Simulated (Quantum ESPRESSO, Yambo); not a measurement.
SiC (P6_3mc), treated twice.

The structure is hexagonal, space group P6_3mc (No. 186). The conventional cell has a = 3.077 Å, b = 3.077 Å, c = 15.098 Å, α = 90.00°, β = 90.00°, γ = 120.00°. Nearest to Si lie 4 C at 1.88 to 1.89 Å. Nearest to Si lie 4 C at 1.89 Å. C has 4 Si at 1.88 to 1.89 Å nearest. Nearest to C lie 4 Si at 1.88 to 1.89 Å. C has 4 Si at 1.89 Å nearest. Farther neighbours are not listed.

```
Si C
1.0
     3.07662    0.00000    0.00000
    -1.53831    2.66443    0.00000
     0.00000    0.00000   15.09808
Si C
6 6
Direct
  0.33333 0.66667 0.83299
  0.66667 0.33333 0.33299
  0.66667 0.33333 0.66650
  0.33333 0.66667 0.16650
  0.00000 0.00000 0.49973
  0.00000 0.00000 0.99973
  0.00000 0.00000 0.87437
  0.00000 0.00000 0.37437
  0.33333 0.66667 0.70800
  0.66667 0.33333 0.20800
  0.66667 0.33333 0.54152
  0.33333 0.66667 0.04152
```

The cell and positions are those that the Materials Project relaxed with its own functionals (PBE, PBE+U or r2SCAN), kept fixed.

The first (Yambo, G0W0 on PBE, norm-conserving files, 6×6×1 mesh, 234 bands, screening to 136.1 eV, Godby-Needs plasmon pole) moved the gap on the mesh from 2.03 eV to 2.63 eV.

What gap does the second give (Yambo, one-shot Hartree-Fock on PBE, norm-conserving files, 6×6×1 mesh, 234 bands, static)?

8.57 eV, that is +5.93 eV from the first. Without screening, exchange opens the gap far too much.

The 6×6×1 mesh is coarse for this cell, which bears on the long-range parts of exchange and screening.

Wall times in the study that this comes from, which may hold more runs than are used here (SiC, 12 atoms, cutoff 74 Ry), all on 4 MPI ranks of Arm Neoverse V1, shared host:

| program | run | level | k-mesh | bands | wall time |
| --- | --- | --- | --- | --- | --- |
| Quantum ESPRESSO's pw.x | SCF | PBE | 6×6×2 | – | 36 s |
| Quantum ESPRESSO's pw.x | states at fixed density | PBE | 6×6×1 | 540 | 3.2 min |

Each time is that of one step. Some steps read the files of earlier runs, which need not all be listed here.

[Paths, hosts, dates, memory and timing lines, banners, echoed tables and standing remarks are left out of the program output.]

[Logs are printed without paths, hosts, clocks, repeated set-up lines and the standing remarks that a program may print on its own settings, such as how far it seeks lower states.]

[Runs of the session that timed out or met a known fault of the program may be left out.]

[Hosts, paths, dates, database ids (printed as entryN), source tags and the programs' standing remarks are cut or masked in the printed files.]

[This study's Quantum ESPRESSO runs used version 7.5.]
